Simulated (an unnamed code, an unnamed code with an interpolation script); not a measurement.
Planning a run of the unnamed code on AlPO4 (P2_1). The input:

```yaml
crystal:
  lattice:
    - [4.9819476768, 0.0, 0.0]
    - [0.0, 8.2712865, 0.0]
    - [-2.4196513549, 0.0, 4.4452005116]
  atoms:
    - { symbol: Al, position: [0.42046988, 0.93213348, 0.65458359] }
    - { symbol: Al, position: [0.57953012, 0.43213348, 0.34541641] }
    - { symbol: P, position: [0.2520029, 0.55838737, 0.68961628] }
    - { symbol: P, position: [0.7479971, 0.05838737, 0.31038372] }
    - { symbol: O, position: [0.43449839, 0.44584593, 0.59602941] }
    - { symbol: O, position: [0.56550161, 0.94584593, 0.40397059] }
    - { symbol: O, position: [0.91247104, 0.5442831, 0.47057667] }
    - { symbol: O, position: [0.08752896, 0.0442831, 0.52942333] }
    - { symbol: O, position: [0.35093791, 0.73168816, 0.69076896] }
    - { symbol: O, position: [0.64906209, 0.23168816, 0.30923104] }
    - { symbol: O, position: [0.6912265, 0.01096197, 0.99725292] }
    - { symbol: O, position: [0.3087735, 0.51096197, 0.00274708] }
kpoints:
  mp_grid: { grid: [4, 2, 4] }
hamiltonian:
  xc: lda
scf:
  occupations: { method: fixed }
gw:
  n_empty_bands: 630
  ecut_chi: 132
  qp_bands: [v16, c4]
  screening: { model: contour_deformation }
```

```sh
dft run input.yaml --threads 16 --pin off --max-ram 64512MiB --backend cuda --events-out ev --progress --plain --runs-dir out --devices 1 --max-vram 78GiB
```

Q: Estimate wall time and host memory on 1 × NVIDIA GB200 (shared by 2 runs) with 16 threads of Arm Neoverse V2, shared host.

It took 43 s; on shared hardware allow 22 s to 86 s. Peak host memory was 2.8 GiB. The sizes that set the cost: 3579 plane waves a state, 20 irreducible k points, 662 bands summed, 627 plane waves in the screening and 8 SCF cycles.

The screening grows as filled bands × empty bands × pairs of k points, times the square of the screening basis for the matrix.

[Paths, hosts, dates, memory and timing lines, banners, echoed tables and standing remarks are left out of the program output.]

[Logs are printed without paths, hosts, clocks, repeated set-up lines and the standing remarks that a program may print on its own settings, such as how far it seeks lower states.]

[Runs of the session that timed out or met a known fault of the program may be left out.]

[Hosts, paths, dates, database ids (printed as entryN), source tags and the programs' standing remarks are cut or masked in the printed files.]
